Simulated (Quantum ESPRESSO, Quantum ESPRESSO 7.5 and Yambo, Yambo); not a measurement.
**Te2Mo (2H monolayer): G0W0 with Yambo, start to end**

Aim: the G0W0 gap of Te2Mo (2H monolayer) on PBE, step by step.

Calculated with Quantum ESPRESSO 7.5 and Yambo 5.3.0; PBE and many-body steps on it, plane waves.

**The experiments to reproduce.**

- Gap 1.352 ± 0.003 eV: free-particle direct gap at K; magneto-absorption of Rydberg excitons; 4 K; monolayer (exfoliated monolayer encapsulated in hBN; kappa assumed 4.4) (“Revealing exciton masses and dielectric properties of monolayer semiconductors with high magnetic fields”, 2019, pmc:6744484).

- Gap 1.175 eV: optical gap, A:1s exciton energy at zero field; optical transmission; 4 K; monolayer (exfoliated monolayer encapsulated in hBN) (“Revealing exciton masses and dielectric properties of monolayer semiconductors with high magnetic fields”, 2019, pmc:6744484).

- Gap 1.9 eV: quasiparticle gap from dI/dV spectrum; scanning tunneling spectroscopy; 9 K; monolayer (MBE-grown monolayer on HOPG, 1H domain) on HOPG (“Electronic Janus lattice and kagome-like bands in coloring-triangular MoTe2 monolayers”, 2023, pmc:10562484).

- Gap 1.1 eV: direct optical gap (A exciton) from PL; photoluminescence; 300 K; monolayer (exfoliated monolayer on 90 nm SiO2/Si) on SiO2/Si (“Direct versus indirect band gap emission and exciton-exciton annihilation in atomically thin molybdenum ditelluride (MoTe2)”, 2016, arxiv:1602.03071).

## (1) Starting point

The cell holds 3 atoms: 1 Mo and 2 Te. Its edges and angles: a = 3.560 Å, b = 3.560 Å, c = 17.000 Å, α = 90.0°, β = 90.0°, γ = 120.0°. Vacuum lies along c.

The structure was relaxed with PBE. The runs that relaxed it are not among those shown. Spin-orbit coupling is left out unless a step names it.

## (2) Ground state

This step: Quantum ESPRESSO 7.5; DFT, PBE, plane waves, norm-conserving pseudopotentials.

The ground-state density comes first.

Contents of pw.in:

```
&control
  calculation = 'scf'
  prefix = 'x'
  outdir = 'o'
  pseudo_dir = 'pseudo'
/
&system
  ibrav = 0
  nat = 3
  ntyp = 2
  ecutwfc = 88.0
  nbnd = 36
  force_symmorphic = .true.
/
&electrons
  conv_thr = 1e-10
  electron_maxstep = 80
  mixing_beta = 0.5
/
ATOMIC_SPECIES
  Mo 95.95 Mo.upf
  Te 127.6 Te.upf
CELL_PARAMETERS angstrom
  3.5599692558 0.0000000001 0.0000000000
  -1.7799846279 3.0830238122 0.0000000000
  0.0000000000 0.0000000000 17.0000000000
ATOMIC_POSITIONS crystal
  Mo 0.3333333333 0.6666666667 0.5000000000
  Te 0.6666666667 0.3333333333 0.6065206776
  Te 0.6666666667 0.3333333333 0.3934793224
K_POINTS automatic
  12 12 1 0 0 0
```

Run with:

```console
$ OMP_NUM_THREADS=1 mpirun -n 4 pw.x -nk 4 -in pw.in > pw.out
```

Log:

```text
Program PWSCF v.7.5 starts

     This program is part of the open-source Quantum ESPRESSO suite
     for quantum simulation of materials; please cite
         "P. Giannozzi et al., J. Phys.:Condens. Matter 21 395502 (2009);
         "P. Giannozzi et al., J. Phys.:Condens. Matter 29 465901 (2017);
         "P. Giannozzi et al., J. Chem. Phys. 152 154105 (2020);
     in publications or presentations arising from this work. More details at
     Message from routine setup:
     using ibrav=0 with symmetry is DISCOURAGED, use correct ibrav instead

     G-vector sticks info

     bravais-lattice index     =            0
     lattice parameter (alat)  =       6.7274  a.u.
     unit-cell volume          =    1259.1244 (a.u.)^3
     number of atoms/cell      =            3
     number of atomic types    =            2
     number of electrons       =        62.00
     number of Kohn-Sham states=           36
     kinetic-energy cutoff     =      88.0000  Ry
     charge density cutoff     =     352.0000  Ry
     scf convergence threshold =      1.0E-10
     mixing beta               =       0.5000
     number of iterations used =            8  plain     mixing
     Exchange-correlation= PBE
                           (   1   4   3   4   0   0   0)

     celldm(1)=   6.727367  celldm(2)=   0.000000  celldm(3)=   0.000000
     celldm(4)=   0.000000  celldm(5)=   0.000000  celldm(6)=   0.000000

     crystal axes: (cart. coord. in units of alat)
               a(1) = (   1.000000   0.000000   0.000000 )
               a(2) = (  -0.500000   0.866025   0.000000 )
               a(3) = (   0.000000   0.000000   4.775322 )

     reciprocal axes: (cart. coord. in units 2 pi/alat)
               b(1) = (  1.000000  0.577350 -0.000000 )
               b(2) = ( -0.000000  1.154701  0.000000 )
               b(3) = (  0.000000 -0.000000  0.209410 )
     Pseudo is Norm-conserving + core correction, Zval = 14.0
     Generated using ONCVPSP code by D. R. Hamann
     Using radial grid of 1640 points,  6 beta functions with:
     Pseudo is Norm-conserving + core correction, Zval = 24.0
     Generated using ONCVPSP code by D. R. Hamann
     Using radial grid of 1294 points,  8 beta functions with:
     Mo               14.00    95.95000     Mo( 1.00)
     Te               24.00   127.60000     Te( 1.00)

     12 Sym. Ops. (no inversion) found

   Cartesian axes

     site n.     atom                  positions (alat units)
         1        Mo     tau(   1) = (  -0.0000000   0.5773503   2.3876611  )
         2        Te     tau(   2) = (   0.5000000   0.2886751   2.8963316  )
         3        Te     tau(   3) = (   0.5000000   0.2886751   1.8789905  )

     number of k points=    19
                       cart. coord. in units 2pi/alat
        k(    1) = (   0.0000000   0.0000000   0.0000000), wk =   0.0138889
        k(    2) = (  -0.0000000   0.0962250   0.0000000), wk =   0.0833333
        k(    3) = (  -0.0000000   0.1924501   0.0000000), wk =   0.0833333
        k(    4) = (  -0.0000000   0.2886751   0.0000000), wk =   0.0833333
        k(    5) = (  -0.0000000   0.3849002   0.0000000), wk =   0.0833333
        k(    6) = (  -0.0000000   0.4811252   0.0000000), wk =   0.0833333
        k(    7) = (   0.0000000  -0.5773503   0.0000000), wk =   0.0416667
        k(    8) = (   0.0833333   0.1443376   0.0000000), wk =   0.0833333
        k(    9) = (   0.0833333   0.2405626   0.0000000), wk =   0.1666667
        k(   10) = (   0.0833333   0.3367877   0.0000000), wk =   0.1666667
     [... 7 further rows ...]
        k(   18) = (   0.2500000   0.5292377   0.0000000), wk =   0.1666667
        k(   19) = (   0.3333333   0.5773503   0.0000000), wk =   0.0277778

     Dense  grid:   140309 G-vectors     FFT dimensions: (  45,  45, 192)

     Initial potential from superposition of free atoms

     starting charge      61.9982, renormalised to      62.0000
     Starting wfcs are   36 randomized atomic wfcs

     per-process dynamical memory:   144.3 Mb

     Self-consistent Calculation

     iteration #  1     ecut=    88.00 Ry     beta= 0.50

     Threshold (ethr) on eigenvalues was too large:
     Diagonalizing with lowered threshold

     total energy              =   -1262.54532343 Ry
     estimated scf accuracy    <       0.18720320 Ry

     iteration #  2     ecut=    88.00 Ry     beta= 0.50

     total energy              =   -1262.50516555 Ry
     estimated scf accuracy    <       0.53553728 Ry

     iteration #  3     ecut=    88.00 Ry     beta= 0.50

     total energy              =   -1262.59090777 Ry
     estimated scf accuracy    <       0.13080397 Ry

     iteration #  4     ecut=    88.00 Ry     beta= 0.50

     total energy              =   -1262.60238335 Ry
     estimated scf accuracy    <       0.00225525 Ry

     iteration #  5     ecut=    88.00 Ry     beta= 0.50

     total energy              =   -1262.60282296 Ry
     estimated scf accuracy    <       0.00057718 Ry

     iteration #  6     ecut=    88.00 Ry     beta= 0.50

     total energy              =   -1262.60283538 Ry
     estimated scf accuracy    <       0.00005579 Ry

     iteration #  7     ecut=    88.00 Ry     beta= 0.50

     total energy              =   -1262.60285064 Ry
     estimated scf accuracy    <       0.00001119 Ry

     iteration #  8     ecut=    88.00 Ry     beta= 0.50

     total energy              =   -1262.60285045 Ry
     estimated scf accuracy    <       0.00000184 Ry

     iteration #  9     ecut=    88.00 Ry     beta= 0.50

     total energy              =   -1262.60285113 Ry
     estimated scf accuracy    <       0.00000057 Ry

     iteration # 10     ecut=    88.00 Ry     beta= 0.50

     total energy              =   -1262.60285114 Ry
     estimated scf accuracy    <       0.00000009 Ry

     iteration # 11     ecut=    88.00 Ry     beta= 0.50

     total energy              =   -1262.60285116 Ry
     estimated scf accuracy    <          1.3E-09 Ry

     iteration # 12     ecut=    88.00 Ry     beta= 0.50

     total energy              =   -1262.60285116 Ry
     estimated scf accuracy    <          2.6E-10 Ry

     iteration # 13     ecut=    88.00 Ry     beta= 0.50

     End of self-consistent calculation

          k = 0.0000 0.0000 0.0000 ( 17453 PWs)   bands (ev):

  -156.5634-156.5634-106.6117-106.6117-106.6117-106.6117-106.5419-106.5418
   -58.1057 -33.9108 -33.9108 -33.9009 -33.9009 -33.8481 -33.8481 -33.8380
   -33.8380 -33.8258 -33.8177 -32.2460 -32.1206 -32.1206  -9.9033  -8.9840
    -2.2897   0.9034   0.9816   0.9816   1.7418   1.7418   2.1621   5.6313
     5.6313   5.8950   5.8950   6.7228

          k =-0.0000 0.0962 0.0000 ( 17477 PWs)   bands (ev):

  -156.5634-156.5634-106.6117-106.6117-106.6117-106.6117-106.5419-106.5418
   -58.1051 -33.9105 -33.9099 -33.9018 -33.8998 -33.8486 -33.8483 -33.8397
   -33.8381 -33.8254 -33.8170 -32.2419 -32.1289 -32.1221  -9.8106  -8.9193
    -2.1868   0.7203   0.7702   1.0580   1.6171   1.8272   2.1527   5.2464
     5.3578   5.6954   5.7120   6.8896

          k =-0.0000 0.1925 0.0000 ( 17487 PWs)   bands (ev):

  -156.5634-156.5634-106.6117-106.6117-106.6117-106.6117-106.5419-106.5418
   -58.1038 -33.9085 -33.9061 -33.9045 -33.8967 -33.8500 -33.8492 -33.8441
   -33.8385 -33.8239 -33.8153 -32.2308 -32.1514 -32.1263  -9.5415  -8.7318
    -1.9018   0.2027   0.3156   1.2741   1.3106   1.7856   2.0704   4.5439
     4.7532   5.2328   5.8886   7.2055

          k =-0.0000 0.2887 0.0000 ( 17539 PWs)   bands (ev):

     [... further k-points ...]

     highest occupied, lowest unoccupied level (ev):     2.6119    3.6828

!    total energy              =   -1262.60285116 Ry
     estimated scf accuracy    <          1.3E-12 Ry

     The total energy is the sum of the following terms:
     one-electron contribution =   -3694.92597200 Ry
     hartree contribution      =    1809.25701863 Ry
     xc contribution           =    -165.31559107 Ry
     ewald contribution        =     788.38169327 Ry

     convergence has been achieved in  13 iterations

     XML data file, charge density, pseudopotentials, collected wavefunctions

=------------------------------------------------------------------------------=
   JOB DONE.
=------------------------------------------------------------------------------=
```

The job ended after 70 s (4 MPI ranks of Arm Neoverse V2, shared host; peak memory 0.89 GiB; 4.7 min of CPU time).

This step gave:

* total energy: -17178.5869 eV
* gap: 1.071 eV
* k of the valence top: 0.3333, 0.3333, 0
* k of the conduction bottom: 0.3333, 0.3333, 0
* least direct gap: 1.071 eV

The gap is direct, at (0.333, 0.333, 0.000).

## (3) Bands along the symmetry lines

The cheap functional maps the bands first; the places of the edges decide which points the dearer methods must see.

Contents of pw.in:

```
&control
  calculation = 'bands'
  prefix = 'x'
  outdir = 'o'
  pseudo_dir = 'pseudo'
/
&system
  ibrav = 0
  nat = 3
  ntyp = 2
  ecutwfc = 88.0
  nbnd = 37
  force_symmorphic = .true.
/
&electrons
  conv_thr = 1e-9
  electron_maxstep = 80
  diago_full_acc = .true.
  diago_thr_init = 5e-6
/
ATOMIC_SPECIES
  Mo 95.95 Mo.upf
  Te 127.6 Te.upf
CELL_PARAMETERS angstrom
  3.5599692558 0.0000000001 0.0000000000
  -1.7799846279 3.0830238122 0.0000000000
  0.0000000000 0.0000000000 17.0000000000
ATOMIC_POSITIONS crystal
  Mo 0.3333333333 0.6666666667 0.5000000000
  Te 0.6666666667 0.3333333333 0.6065206776
  Te 0.6666666667 0.3333333333 0.3934793224
K_POINTS crystal
  25
  0.00000000 0.00000000 0.00000000 1
  0.06250000 0.00000000 0.00000000 1
  0.12500000 0.00000000 0.00000000 1
  0.18750000 0.00000000 0.00000000 1
  0.25000000 0.00000000 0.00000000 1
  0.31250000 0.00000000 0.00000000 1
  0.37500000 0.00000000 0.00000000 1
  0.43750000 0.00000000 0.00000000 1
  0.50000000 0.00000000 0.00000000 1
  0.47916667 0.04166667 0.00000000 1
  0.45833333 0.08333333 0.00000000 1
  0.43750000 0.12500000 0.00000000 1
  0.41666666 0.16666666 0.00000000 1
  0.39583333 0.20833333 0.00000000 1
  0.37500000 0.25000000 0.00000000 1
  0.35416666 0.29166666 0.00000000 1
  0.33333333 0.33333333 0.00000000 1
  0.29166666 0.29166666 0.00000000 1
  0.25000000 0.25000000 0.00000000 1
  0.20833333 0.20833333 0.00000000 1
  0.16666666 0.16666666 0.00000000 1
  0.12500000 0.12500000 0.00000000 1
  0.08333333 0.08333333 0.00000000 1
  0.04166667 0.04166667 0.00000000 1
  0.00000000 0.00000000 0.00000000 1
```

Log:

```text
[banner, memory and clock lines left out]
Program PWSCF v.7.5 starts

     Atomic positions and unit cell read from directory:
     o/x.save/

     Message from routine setup:
     using ibrav=0 with symmetry is DISCOURAGED, use correct ibrav instead

     G-vector sticks info

     bravais-lattice index     =            0
     lattice parameter (alat)  =       6.7274  a.u.
     unit-cell volume          =    1259.1244 (a.u.)^3
     number of atoms/cell      =            3
     number of atomic types    =            2
     number of electrons       =        62.00
     number of Kohn-Sham states=           37
     kinetic-energy cutoff     =      88.0000  Ry
     charge density cutoff     =     352.0000  Ry
     Exchange-correlation= PBE
                           (   1   4   3   4   0   0   0)

     celldm(1)=   6.727367  celldm(2)=   0.000000  celldm(3)=   0.000000
     celldm(4)=   0.000000  celldm(5)=   0.000000  celldm(6)=   0.000000

     crystal axes: (cart. coord. in units of alat)
               a(1) = (   1.000000   0.000000   0.000000 )
               a(2) = (  -0.500000   0.866025   0.000000 )
               a(3) = (   0.000000   0.000000   4.775322 )

     reciprocal axes: (cart. coord. in units 2 pi/alat)
               b(1) = (  1.000000  0.577350 -0.000000 )
               b(2) = ( -0.000000  1.154701  0.000000 )
               b(3) = (  0.000000 -0.000000  0.209410 )
     Pseudo is Norm-conserving + core correction, Zval = 14.0
     Generated using ONCVPSP code by D. R. Hamann
     Using radial grid of 1640 points,  6 beta functions with:
     Pseudo is Norm-conserving + core correction, Zval = 24.0
     Generated using ONCVPSP code by D. R. Hamann
     Using radial grid of 1294 points,  8 beta functions with:
     Mo               14.00    95.95000     Mo( 1.00)
     Te               24.00   127.60000     Te( 1.00)

     12 Sym. Ops. (no inversion) found

   Cartesian axes

     site n.     atom                  positions (alat units)
         1        Mo     tau(   1) = (  -0.0000000   0.5773503   2.3876611  )
         2        Te     tau(   2) = (   0.5000000   0.2886751   2.8963316  )
         3        Te     tau(   3) = (   0.5000000   0.2886751   1.8789905  )

     number of k points=    25
                       cart. coord. in units 2pi/alat
        k(    1) = (   0.0000000   0.0000000   0.0000000), wk =   0.0800000
        k(    2) = (   0.0625000   0.0360844   0.0000000), wk =   0.0800000
        k(    3) = (   0.1250000   0.0721688   0.0000000), wk =   0.0800000
[...]
[... 13 further rows ...]
        k(   24) = (   0.0416667   0.0721688   0.0000000), wk =   0.0800000
        k(   25) = (   0.0000000   0.0000000   0.0000000), wk =   0.0800000

     Dense  grid:   140309 G-vectors     FFT dimensions: (  45,  45, 192)

     The potential is recalculated from file :
     o/x.save/charge-density

     Starting wfcs are   36 randomized atomic wfcs +    1 random wfcs

     Band Structure Calculation

     End of band structure calculation

          k = 0.0000 0.0000 0.0000 ( 17453 PWs)   bands (ev):

  -156.5634-156.5634-106.6117-106.6117-106.6117-106.6117-106.5419-106.5418
   -58.1057 -33.9108 -33.9108 -33.9009 -33.9009 -33.8481 -33.8481 -33.8380
   -33.8380 -33.8258 -33.8177 -32.2460 -32.1206 -32.1206  -9.9033  -8.9840
    -2.2897   0.9034   0.9816   0.9816   1.7418   1.7418   2.1622   5.6313
     5.6313   5.8950   5.8950   6.7228   7.2560

          k = 0.0625 0.0361 0.0000 ( 17479 PWs)   bands (ev):

  -156.5634-156.5634-106.6117-106.6117-106.6117-106.6117-106.5419-106.5418
[...]
5.5592   5.6784   5.7791   6.8294   7.3227

          k = 0.1250 0.0722 0.0000 ( 17483 PWs)   bands (ev):

  -156.5634-156.5634-106.6117-106.6117-106.6117-106.6117-106.5419-106.5418
[...]
4.9515   5.4819   5.7958   7.0315   7.5140

[...]
k = 0.0417 0.0722 0.0000 ( 17478 PWs)   bands (ev):

  -156.5634-156.5634-106.6117-106.6117-106.6117-106.6117-106.5419-106.5418
[...]
5.4731   5.6931   5.7360   6.8571   7.3446

          k = 0.0000 0.0000 0.0000 ( 17453 PWs)   bands (ev):

  -156.5634-156.5634-106.6117-106.6117-106.6117-106.6117-106.5419-106.5418
[...]
-33.8380 -33.8258 -33.8177 -32.2460 -32.1206 -32.1206  -9.9033  -8.9840
    -2.2897   0.9034   0.9816   0.9816   1.7418   1.7418   2.1622   5.6313
     5.6313   5.8950   5.8950   6.7228   7.2560

     XML data file, pseudopotentials, collected wavefunctions
```

Run time: 16 s. Hardware: 4 MPI ranks; peak memory 0.63 GiB.

Numbers from this step:

| Quantity | Value |
| --- | --- |
| gap | 1.071 eV |
| k of the valence top | 0.3333, 0.3333, 0 |
| k of the conduction bottom | 0.3333, 0.3333, 0 |
| least direct gap | 1.071 eV |

The gap is 1.071 eV, as in the run before at this level.

Electronic bands along the path, in eV, zero at the top of the highest filled band:

```csv
point,band 28,band 29,band 30,band 31,band 32,band 33,band 34,band 35
Γ,-1.63,-0.87,-0.87,-0.45,3.02,3.02,3.28,3.28
halfway,-1.66,-1.15,-1.02,-0.77,1.49,2.12,2.19,3.44
M,-2.26,-1.63,-0.73,-0.32,1.38,1.71,3.24,3.61
halfway,-2.64,-2.08,-1.61,-0.19,1.36,1.97,2.41,3.61
K,-2.91,-2.90,-1.73,0.00,1.07,1.87,2.48,3.97
halfway,-2.44,-1.46,-0.83,-0.57,1.30,1.80,1.94,3.39
Γ,-1.63,-0.87,-0.87,-0.45,3.02,3.02,3.28,3.28
```

[end of part 1 of 3]

[Paths, hosts, dates, memory and timing lines, banners, echoed tables and standing remarks are left out of the program output.]

[Logs are printed without paths, hosts, clocks, repeated set-up lines and the standing remarks that a program may print on its own settings, such as how far it seeks lower states.]

[Runs of the session that timed out or met a known fault of the program may be left out.]

[Hosts, paths, dates, database ids (printed as entryN), source tags and the programs' standing remarks are cut or masked in the printed files.]
